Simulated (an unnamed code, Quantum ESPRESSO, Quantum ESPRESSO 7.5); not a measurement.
# Work function of Li(100), 7 layers

Wanted: work functions and the surface dipole of Li(100), 7 layers at several levels, with their cost.

Method: plane-wave DFT, PBE, GBRV ultrasoft pseudopotentials (geometry and cross-check by the unnamed code with PAW datasets; geometry under PBE), in Quantum ESPRESSO 7.5.

The experiments to compare with:

For Li (polycrystalline sample, no single face), “Anisotropic work function of elemental crystals” (2019, arxiv:1902.07811) quotes earlier work: work function, loosely compared (polycrystalline sample, no single face) 2.93 eV.

## 1. Starting point

The cell holds 7 atoms: 7 Li. Its edges and angles: a = 3.490 Å, b = 3.490 Å, c = 26.470 Å, α = 90.0°, β = 90.0°, γ = 90.0°. It derives from Li. Vacuum lies along c.

## 2. Geometry from the unnamed code

A relaxation in the unnamed code fixes the structure of this slab for the runs on it.

File input.yaml:

```yaml
crystal:
  lattice:
    - [3.49, 0.0, 0.0]
    - [0.0, 3.49, 0.0]
    - [0.0, 0.0, 26.47]
  atoms:
    - { symbol: Li, position: [0.0, 0.0, 0.3022289384] }
    - { symbol: Li, position: [0.5, 0.5, 0.3681526256] }
    - { symbol: Li, position: [0.0, 0.0, 0.4340763128] }
    - { symbol: Li, position: [0.5, 0.5, 0.5] }
    - { symbol: Li, position: [0.0, 0.0, 0.5659236872] }
    - { symbol: Li, position: [0.5, 0.5, 0.6318473744] }
    - { symbol: Li, position: [0.0, 0.0, 0.6977710616] }
kpoints:
  mp_grid: { grid: [8, 8, 1] }
hamiltonian:
  xc: pbe
scf:
  occupations: { method: fermi_dirac, width: 0.1 }
  convergence: { dr2_threshold: 1.0e-08 }
efield:
  axis: 3
  dipole_correction: true
  ramp_position: 0.97
  ramp_width: 0.04
relax:
  f_tol: 0.01
  constraints: [{ sites: [2, 3, 4] }]
output:
  write_potential: true
  write_density: true
  volumetric_format: npy
```

On the command line:

```
$ dft run input.yaml --threads 2 --pin off --max-ram 4096MiB --backend cpu --events-out ev --progress --plain --runs-dir out
```

Numbers of over 12 decimals in the logs are rounded to 6 here.

The log of the run:

```text
Engine: dft, aarch64-unknown-linux-gnu
Pseudopotentials: kind: paw
Pseudopotential: Li, paw, valence charge 3, recommended cutoff 420 eV (normal), Li.paw
Functional definition: PBE
  parameter kappa = 0.804
  parameter beta = 0.066725
  exchange = pbe_x(kappa = kappa, mu = beta*pi^2/3)
  correlation = pbe_c(beta = beta)
Crystal: 7 atoms, lattice volume = 322.407 Å³
Basis set: ecut = 420 eV, 6221 PW (Γ), exchange–correlation on 48×48×360 points (8 copies of the dense FFT grid, shifted against one another)
Bands: 18, of which v1, the nominal top of the filled ones, is band 11 counted from 1 (10 counted from 0)
Symmetry: 8 space group operations
k-points: 15 of 64
Non-local potential: Li, projectors of the file, l = 0: 3, l = 1: 2, l = 2: 1
PAW form: soft (Blöchl's): semilocal exchange-correlation on the pseudo side does not see the compensation charge
PAW one-centre angular grid: Li, 110 points (default); XC on 64 Gauss nodes
Initial density: superposition of atomic densities (neutral atoms: chi_scale 0, normalization atom), corrected by the library's trained network
Initial wavefunctions: pseudopotential atomic-orbital guess
Functional: x = pbe(κ = 0.804, μ = 0.219515), c = pbe(β = 0.066725)
SCF iter   1: F=—  HF=-1432.158801 eV  |F-HF|=—  |Δ(HF+E_count)|=         —  Δρ=6.50e-4  dr2=4.74e-2  ethr=1.77e-3  p=-0.001 e·Å  D=-3.16e-4 V/Å  ΔV_dip=0.01 eV  dr2_dipole=8.53e-5  V_vac-E_F(+/−)=2.89/2.88 eV  ⟨swp⟩=8.1  Hψ=1758  notcnv=0
efield: sawtooth ramp at fractional position 0.9700 (set: `efield.ramp_position`, or a place that a band, a saddle search or an elastic batch's reference lends), width 0.0400; the density the first Hamiltonian is built on has a dipole p = -0.001 e·Å; the dipole correction subtracts the counter field D = -3.16e-4 V/Å, which shifts the + side's vacuum level by +0.01 eV against the − side's; the planar-averaged density in the ramp window peaks in size at 3.7e-5 e/Å³
preconditioner: auto → LDOS  [metal: Δε(μ)=0.016 eV  Ē_g=3.475 eV  σ=0.100 eV  W_gap=0.04  n_scr=14 (ndim 8)  ℏωp=5.5 eV  f_vac=0.439  D(μ)=3.77/eV (n_scr^D=12)  β→1.0]
SCF iter   2: F=—  HF=-1432.155227 eV  |F-HF|=—  |Δ(HF+E_count)|=   3.57e-3  Δρ=1.96e-4  dr2=6.02e-4  ethr=2.26e-4  p=-0.000 e·Å  D=-4.33e-5 V/Å  ΔV_dip=0.00 eV  dr2_dipole=1.09e-6  V_vac-E_F(+/−)=3.02/3.02 eV  ⟨swp⟩=1.5  Hψ=407  notcnv=0
SCF iter   3: F=—  HF=-1432.155375 eV  |F-HF|=—  |Δ(HF+E_count)|=   1.48e-4  Δρ=4.29e-5  dr2=3.43e-5  ethr=2.87e-6  p=-0.000 e·Å  D=-1.10e-5 V/Å  ΔV_dip=0.00 eV  dr2_dipole=8.98e-8  V_vac-E_F(+/−)=3.03/3.03 eV  ⟨swp⟩=1.7  Hψ=309  notcnv=0
SCF iter   4: F=—  HF=-1432.155289 eV  |F-HF|=—  |Δ(HF+E_count)|=   8.58e-5  Δρ=9.86e-6  dr2=1.35e-6  ethr=1.63e-7  p=-0.000 e·Å  D=-2.45e-7 V/Å  ΔV_dip=0.00 eV  dr2_dipole=2.53e-10  V_vac-E_F(+/−)=3.04/3.04 eV  ⟨swp⟩=1.7  Hψ=289  notcnv=0
SCF iter   5: F=—  HF=-1432.155294 eV  |F-HF|=—  |Δ(HF+E_count)|=   5.38e-6  Δρ=2.66e-6  dr2=1.22e-7  ethr=6.41e-9  p=0.000 e·Å  D=3.12e-6 V/Å  ΔV_dip=-0.00 eV  dr2_dipole=4.58e-13  V_vac-E_F(+/−)=3.04/3.04 eV  ⟨swp⟩=1.9  Hψ=313  notcnv=0
SCF iter   6: F=-1432.155295 eV  HF=-1432.155295 eV  |F-HF|=1.72e-9  |Δ(HF+E_count)|=   4.46e-8  Δρ=5.80e-7  dr2=2.82e-9  ethr=4.76e-11  p=0.000 e·Å  D=4.17e-6 V/Å  ΔV_dip=-0.00 eV  dr2_dipole=4.53e-14  V_vac-E_F(+/−)=3.04/3.04 eV  ⟨swp⟩=5.9  Hψ=1315  notcnv=0
SCF 1 converged in 6 iterations: F = -1432.155295 eV  dr2 = 2.82e-9
  greatest PAW one-centre occupation: 1.000 electrons in one spin orbital (limit 2), on the Li atom at site 6 (counted from 0), in its partial waves of l = 0
relax step   1: F+E_penalty+E_count = -1432.15529452 eV  Δ(F+E_penalty+E_count) = +0.000e0 eV  max|allowed force component| = 6.794e-2 eV/Å  Δτ_max = 0.0000 Å  (6 SCF iters, accepted)
Initial density: handed on by an earlier stage of this run
Initial wavefunctions: those handed on with the density
iter 1 solved again at ethr=5.78e-4 eV; its pass at ethr=3.10e-3 eV (dr2=1.21e-1 eV) is discarded
SCF iter   1: F=—  HF=-1432.168525 eV  |F-HF|=—  |Δ(HF+E_count)|=         —  Δρ=1.10e-3  dr2=1.16e-1  ethr=5.78e-4  p=0.000 e·Å  D=3.89e-6 V/Å  ΔV_dip=-0.00 eV  dr2_dipole=5.16e-11  V_vac-E_F(+/−)=3.05/3.05 eV  ⟨swp⟩=1.0  Hψ=1188  notcnv=0
efield: sawtooth ramp at fractional position 0.9700 (set: `efield.ramp_position`, or a place that a band, a saddle search or an elastic batch's reference lends), width 0.0400; the density the first Hamiltonian is built on has a dipole p = 0.000 e·Å; the dipole correction subtracts the counter field D = 3.89e-6 V/Å, which shifts the + side's vacuum level by -0.00 eV against the − side's; the planar-averaged density in the ramp window peaks in size at 2.0e-6 e/Å³
preconditioner: auto → LDOS  [metal: Δε(μ)=0.008 eV  Ē_g=3.508 eV  σ=0.100 eV  W_gap=0.02  n_scr=14 (ndim 8)  ℏωp=5.5 eV  f_vac=0.440  D(μ)=3.83/eV (n_scr^D=12)  β→1.0]
SCF iter   2: F=—  HF=-1432.160695 eV  |F-HF|=—  |Δ(HF+E_count)|=   7.83e-3  Δρ=3.26e-4  dr2=6.62e-4  ethr=5.53e-4  p=0.000 e·Å  D=6.56e-6 V/Å  ΔV_dip=-0.00 eV  dr2_dipole=4.89e-8  V_vac-E_F(+/−)=3.00/3.00 eV  ⟨swp⟩=1.3  Hψ=284  notcnv=0
SCF iter   3: F=—  HF=-1432.161025 eV  |F-HF|=—  |Δ(HF+E_count)|=   3.29e-4  Δρ=8.32e-5  dr2=1.07e-4  ethr=3.15e-6  p=0.000 e·Å  D=3.25e-6 V/Å  ΔV_dip=-0.00 eV  dr2_dipole=4.54e-9  V_vac-E_F(+/−)=3.01/3.01 eV  ⟨swp⟩=2.1  Hψ=350  notcnv=0
SCF iter   4: F=—  HF=-1432.161040 eV  |F-HF|=—  |Δ(HF+E_count)|=   1.50e-5  Δρ=2.01e-5  dr2=4.36e-6  ethr=5.08e-7  p=0.000 e·Å  D=3.80e-6 V/Å  ΔV_dip=-0.00 eV  dr2_dipole=1.60e-10  V_vac-E_F(+/−)=3.02/3.02 eV  ⟨swp⟩=1.3  Hψ=274  notcnv=0
SCF iter   5: F=—  HF=-1432.160959 eV  |F-HF|=—  |Δ(HF+E_count)|=   8.08e-5  Δρ=4.50e-6  dr2=2.91e-7  ethr=2.08e-8  p=0.000 e·Å  D=4.25e-6 V/Å  ΔV_dip=-0.00 eV  dr2_dipole=2.99e-11  V_vac-E_F(+/−)=3.02/3.02 eV  ⟨swp⟩=2.0  Hψ=328  notcnv=0
SCF iter   6: F=—  HF=-1432.160959 eV  |F-HF|=—  |Δ(HF+E_count)|=   1.52e-7  Δρ=1.19e-6  dr2=1.85e-8  ethr=1.38e-9  p=0.000 e·Å  D=4.21e-6 V/Å  ΔV_dip=-0.00 eV  dr2_dipole=2.51e-12  V_vac-E_F(+/−)=3.02/3.02 eV  ⟨swp⟩=1.9  Hψ=324  notcnv=0
SCF iter   7: F=-1432.160959 eV  HF=-1432.160959 eV  |F-HF|=1.26e-9  |Δ(HF+E_count)|=   5.13e-9  Δρ=2.86e-7  dr2=1.01e-9  ethr=4.76e-11  p=0.000 e·Å  D=4.17e-6 V/Å  ΔV_dip=-0.00 eV  dr2_dipole=4.94e-13  V_vac-E_F(+/−)=3.02/3.02 eV  ⟨swp⟩=6.7  Hψ=1143  notcnv=0
SCF 2 converged in 7 iterations: F = -1432.160959 eV  dr2 = 1.01e-9
relax step   2: F+E_penalty+E_count = -1432.16095884 eV  Δ(F+E_penalty+E_count) = -5.664e-3 eV  max|allowed force component| = 1.563e-2 eV/Å  Δτ_max = 0.0770 Å  (7 SCF iters, accepted)
SCF iter   1: F=—  HF=-1432.163289 eV  |F-HF|=—  |Δ(HF+E_count)|=         —  Δρ=5.34e-4  dr2=2.37e-2  ethr=1.68e-3  p=0.000 e·Å  D=4.84e-6 V/Å  ΔV_dip=-0.00 eV  dr2_dipole=2.87e-10  V_vac-E_F(+/−)=3.03/3.03 eV  ⟨swp⟩=2.0  Hψ=637  notcnv=0
efield: sawtooth ramp at fractional position 0.9700 (set: `efield.ramp_position`, or a place that a band, a saddle search or an elastic batch's reference lends), width 0.0400; the density the first Hamiltonian is built on has a dipole p = 0.000 e·Å; the dipole correction subtracts the counter field D = 4.84e-6 V/Å, which shifts the + side's vacuum level by -0.00 eV against the − side's; the planar-averaged density in the ramp window peaks in size at 2.0e-6 e/Å³
preconditioner: auto → LDOS  [metal: Δε(μ)=0.012 eV  Ē_g=3.508 eV  σ=0.100 eV  W_gap=0.03  n_scr=14 (ndim 8)  ℏωp=5.5 eV  f_vac=0.448  D(μ)=3.82/eV (n_scr^D=12)  β→1.0]
SCF iter   2: F=—  HF=-1432.161826 eV  |F-HF|=—  |Δ(HF+E_count)|=   1.46e-3  Δρ=1.64e-4  dr2=1.31e-4  ethr=1.13e-4  p=0.000 e·Å  D=4.56e-6 V/Å  ΔV_dip=-0.00 eV  dr2_dipole=6.02e-9  V_vac-E_F(+/−)=3.00/3.00 eV  ⟨swp⟩=1.3  Hψ=397  notcnv=0
SCF iter   3: F=—  HF=-1432.161929 eV  |F-HF|=—  |Δ(HF+E_count)|=   1.04e-4  Δρ=4.48e-5  dr2=2.70e-5  ethr=6.22e-7  p=0.000 e·Å  D=3.36e-6 V/Å  ΔV_dip=-0.00 eV  dr2_dipole=2.69e-9  V_vac-E_F(+/−)=3.01/3.01 eV  ⟨swp⟩=1.9  Hψ=347  notcnv=0
SCF iter   4: F=—  HF=-1432.161829 eV  |F-HF|=—  |Δ(HF+E_count)|=   9.98e-5  Δρ=1.72e-5  dr2=3.04e-6  ethr=1.29e-7  p=0.000 e·Å  D=4.06e-6 V/Å  ΔV_dip=-0.00 eV  dr2_dipole=6.10e-11  V_vac-E_F(+/−)=3.01/3.01 eV  ⟨swp⟩=1.7  Hψ=292  notcnv=0
SCF iter   5: F=—  HF=-1432.161834 eV  |F-HF|=—  |Δ(HF+E_count)|=   5.06e-6  Δρ=3.22e-6  dr2=1.32e-7  ethr=1.45e-8  p=0.000 e·Å  D=4.17e-6 V/Å  ΔV_dip=-0.00 eV  dr2_dipole=4.77e-12  V_vac-E_F(+/−)=3.01/3.01 eV  ⟨swp⟩=1.7  Hψ=283  notcnv=0
SCF iter   6: F=-1432.161835 eV  HF=-1432.161835 eV  |F-HF|=6.78e-11  |Δ(HF+E_count)|=   5.82e-8  Δρ=5.79e-7  dr2=6.06e-9  ethr=4.76e-11  p=0.000 e·Å  D=4.21e-6 V/Å  ΔV_dip=-0.00 eV  dr2_dipole=7.37e-15  V_vac-E_F(+/−)=3.02/3.02 eV  ⟨swp⟩=7.5  Hψ=1204  notcnv=0
SCF 3 converged in 6 iterations: F = -1432.161835 eV  dr2 = 6.06e-9
  greatest PAW one-centre occupation: 1.000 electrons in one spin orbital (limit 2), on the Li atom at site 0 (counted from 0), in its partial waves of l = 0
relax step   3: F+E_penalty+E_count = -1432.16183454 eV  Δ(F+E_penalty+E_count) = -8.757e-4 eV  max|allowed force component| = 8.116e-3 eV/Å  Δτ_max = 0.0403 Å  (6 SCF iters, accepted)
SCF iter   1: F=—  HF=-1432.162220 eV  |F-HF|=—  |Δ(HF+E_count)|=         —  Δρ=1.97e-4  dr2=2.28e-3  ethr=1.93e-4  p=0.000 e·Å  D=4.54e-6 V/Å  ΔV_dip=-0.00 eV  dr2_dipole=8.88e-11  V_vac-E_F(+/−)=3.02/3.02 eV  ⟨swp⟩=2.1  Hψ=647  notcnv=0
efield: sawtooth ramp at fractional position 0.9700 (set: `efield.ramp_position`, or a place that a band, a saddle search or an elastic batch's reference lends), width 0.0400; the density the first Hamiltonian is built on has a dipole p = 0.000 e·Å; the dipole correction subtracts the counter field D = 4.54e-6 V/Å, which shifts the + side's vacuum level by -0.00 eV against the − side's; the planar-averaged density in the ramp window peaks in size at 2.3e-6 e/Å³
preconditioner: auto → LDOS  [metal: Δε(μ)=0.013 eV  Ē_g=3.505 eV  σ=0.100 eV  W_gap=0.03  n_scr=14 (ndim 8)  ℏωp=5.5 eV  f_vac=0.450  D(μ)=3.82/eV (n_scr^D=12)  β→1.0]
SCF iter   2: F=—  HF=-1432.162044 eV  |F-HF|=—  |Δ(HF+E_count)|=   1.77e-4  Δρ=6.28e-5  dr2=1.79e-5  ethr=1.09e-5  p=0.000 e·Å  D=3.78e-6 V/Å  ΔV_dip=-0.00 eV  dr2_dipole=1.28e-11  V_vac-E_F(+/−)=3.01/3.01 eV  ⟨swp⟩=1.0  Hψ=390  notcnv=0
SCF iter   3: F=—  HF=-1432.161953 eV  |F-HF|=—  |Δ(HF+E_count)|=   9.10e-5  Δρ=1.68e-5  dr2=3.78e-6  ethr=8.50e-8  p=0.000 e·Å  D=3.79e-6 V/Å  ΔV_dip=-0.00 eV  dr2_dipole=3.54e-10  V_vac-E_F(+/−)=3.01/3.01 eV  ⟨swp⟩=1.9  Hψ=346  notcnv=0
SCF iter   4: F=—  HF=-1432.161955 eV  |F-HF|=—  |Δ(HF+E_count)|=   2.33e-6  Δρ=4.06e-6  dr2=1.69e-7  ethr=1.80e-8  p=0.000 e·Å  D=4.09e-6 V/Å  ΔV_dip=-0.00 eV  dr2_dipole=4.06e-13  V_vac-E_F(+/−)=3.01/3.01 eV  ⟨swp⟩=1.8  Hψ=290  notcnv=0
SCF iter   5: F=—  HF=-1432.161955 eV  |F-HF|=—  |Δ(HF+E_count)|=   6.23e-8  Δρ=8.01e-7  dr2=1.26e-8  ethr=4.76e-11  p=0.000 e·Å  D=4.22e-6 V/Å  ΔV_dip=-0.00 eV  dr2_dipole=1.45e-12  V_vac-E_F(+/−)=3.01/3.01 eV  ⟨swp⟩=7.6  Hψ=1203  notcnv=0
SCF iter   6: F=-1432.161955 eV  HF=-1432.161955 eV  |F-HF|=1.73e-9  |Δ(HF+E_count)|=   3.51e-9  Δρ=2.40e-7  dr2=7.87e-10  ethr=4.76e-11  p=0.000 e·Å  D=4.20e-6 V/Å  ΔV_dip=-0.00 eV  dr2_dipole=1.89e-14  V_vac-E_F(+/−)=3.01/3.01 eV  ⟨swp⟩=6.6  Hψ=1019  notcnv=0
SCF 4 converged in 6 iterations: F = -1432.161955 eV  dr2 = 7.87e-10
relax step   4: F+E_penalty+E_count = -1432.16195495 eV  Δ(F+E_penalty+E_count) = -1.204e-4 eV  max|allowed force component| = 3.251e-4 eV/Å  Δτ_max = 0.0190 Å  (6 SCF iters, accepted)
NSCF: frozen V_eff on 15 k-points
the band table was solved once a step of the walk had ended and its energy, with any forces and stress, was formed, with the checks that follow a solve (1779 applications of the Hamiltonian). They found nothing against the state; the energy, forces and stress were not computed again (output.eigenvalues in the input reference)
WARN: The output density's exchange-correlation potential varies sharply where the density is thin. Do not read a vacuum level from v_tot or v_xc, or from such a field of the output density. On a cell that repeats whose density bears no net charge and no dipole along the vacuum's axis use v_es (v_loc + v_h of the components); under efield.dipole_correction with no amplitude use v_es + v_field, which holds any externa [...]
SCF converged after 6 iterations
Free energy (F): -1432.161955 eV
Harris-Foulkes:  -1432.161955 eV  (|F-HF|=1.73e-9)
Internal energy: -1432.041060 eV  (E = F + TS)
E sigma→0 (E₀):  -1432.101508 eV
Entropy (-TS):   -0.120894 eV (-17.271 meV/atom)
Fermi energy:    -1.118954 eV
Dipole field:    D = 0.000004 V/Å  (p = 0.000007 e·Å, saw-weighted, corrected)
Work function:   Φ+ = 3.0142 eV   Φ− = 3.0143 eV
Levels:          The Fermi level and band energies are counted from a zero that moves with the ramp; work functions are not
--- Per-component energies (eV) ---
  E_band       = -687.540259
  E_kinetic    = 146.418886
  E_local      = -5313.798622  (includes V_loc(G=0)·N_el)
  E_nonlocal   = -232.921539
  E_hartree    = 2445.026541
  E_xc         = -69.085439
  E_vxc        = -88.885947  (∫ρ·V_xc dr)
  E_paw        = -146.996004  (= ΣΔE_a)
  E_vpaw       = -88.407368  (= ΣTr[D̂ρ^β])
  E_aug_tail   = 0.000088  (compensation charges beyond the density's cutoff)
  E_efield     = 0.000000  (sawtooth field / dipole correction)
  E_vefield    = -0.000023  (∫n·V_field dr)
  E_ewald      = 1739.315028
  E_smearing   = -0.120894  (= −TS)
  E_closure    = -0.000000  (closes the sum)
  Σ components = -1432.161955   (vs F -1432.161955, Δ=0.00e0)
--- Forces (eV/Å), atoms counted from 1 ---
  atom   1  Li    -0.00000000     0.00000000     0.00004746
  atom   2  Li     0.00000000     0.00000000    -0.00032512
  atom   3  Li    -0.00000000     0.00000000     0.01833081
  atom   4  Li     0.00000000     0.00000000    -0.00000007
  atom   5  Li     0.00000000     0.00000000    -0.01833069
  atom   6  Li     0.00000000     0.00000000     0.00032496
  atom   7  Li    -0.00000000     0.00000000    -0.00004730
  max |Σ_I F_I| component: 4.22e-8 eV/Å
--- Band table (eV; the first three rows and the last of 15) ---
  k-point 0: bands = [... 7 lower, -4.5346, -4.1000, -3.3608, -2.3971, -1.3382, -0.3437, 0.8495, 1.8160, ... 3 higher]
  k-point 1: bands = [... 7 lower, -4.3897, -3.9554, -3.2149, -2.2522, -1.1917, -0.1975, 0.9835, 1.9437, ... 3 higher]
  k-point 2: bands = [... 7 lower, -3.9532, -3.5212, -2.7810, -1.8318, -0.7962, 0.1083, 0.7278, 1.4570, ... 3 higher]
  k-point 14: bands = [... 7 lower, -0.7739, -0.7739, -0.2374, -0.2374, 0.7663, 0.7663, 1.9180, 1.9568, ... 3 higher]
--- Relaxed structure (4 steps of the walk, 4 accepted, 0 SCFs on fresh bases) ---
  F+E_penalty+E_count = -1432.16195495 eV   max|allowed force component| = 3.251e-4 eV/Å
  atoms:
    - { symbol: Li, position: [0, 0.0, 0.306102] }
    - { symbol: Li, position: [0.5, 0.5, 0.372340] }
    - { symbol: Li, position: [0.0, 0.0, 0.434076] }
    - { symbol: Li, position: [0.5, 0.5, 0.5] }
    - { symbol: Li, position: [0.0, 0.0, 0.5659236872] }
    - { symbol: Li, position: [0.5, 0.5, 0.627660] }
    - { symbol: Li, position: [0, 0.0, 0.693898] }
```

The job ended after 44 s (2 threads of Arm Neoverse N1, shared host; peak memory 0.41 GiB).

The steps of the relaxation:

| step | energy less that of the first step (eV) | largest force component (eV/Å) |
| --- | --- | --- |
| 1 | 0.0000 | 0.0679 |
| 2 | -0.0057 | 0.0156 |
| 3 | -0.0065 | 0.0081 |
| 4 | -0.0067 | 0.0003 |

The atoms that moved most (Å):

```
atom     dx     dy      dz  length
 Li2  0.000  0.000   0.111   0.111
 Li6  0.000  0.000  -0.111   0.111
 Li7  0.000  0.000  -0.103   0.103
 Li1  0.000  0.000   0.103   0.103
```

The relaxed structure:

```cif
data_structure
_symmetry_space_group_name_H-M 'P 1'
_symmetry_Int_Tables_number 1
_cell_length_a 3.4900
_cell_length_b 3.4900
_cell_length_c 26.4700
_cell_angle_alpha 90.000
_cell_angle_beta 90.000
_cell_angle_gamma 90.000
_cell_volume 322.41
loop_
_atom_site_label
_atom_site_type_symbol
_atom_site_fract_x
_atom_site_fract_y
_atom_site_fract_z
_atom_site_occupancy
Li1 Li 0.00000 0.00000 0.30610 1
Li2 Li 0.50000 0.50000 0.37234 1
Li3 Li 0.00000 0.00000 0.43408 1
Li4 Li 0.50000 0.50000 0.50000 1
Li5 Li 0.00000 0.00000 0.56592 1
Li6 Li 0.50000 0.50000 0.62766 1
Li7 Li 0.00000 0.00000 0.69390 1
```

 Held were the atoms numbered 3, 4 and 5; the forces quoted are those on the free ones.

Read from the output:

- free energy: -1432.1620 eV
- energy at zero smearing: -1432.1015 eV
- smearing term TS: 0.1209 eV
- Fermi energy: -1.119 eV
- symmetry operations: 8
- work function of the upper face: 3.014 eV
- work function of the lower face: 3.014 eV
- dipole along the normal: 7.22e-6 e·Å

(Continued in part 2 of 5.)

[Logs are printed without paths, hosts, clocks, repeated set-up lines and the standing remarks that a program may print on its own settings, such as how far it seeks lower states.]

[Hosts, paths, dates, database ids (printed as entryN), source tags and the programs' standing remarks are cut or masked in the printed files.]

[Maps of the electrostatic potential energy from the unnamed code leave out the sawtooth potential of an applied field or a dipole correction, so their vacuum need not be flat; planar profiles and work functions include it.]
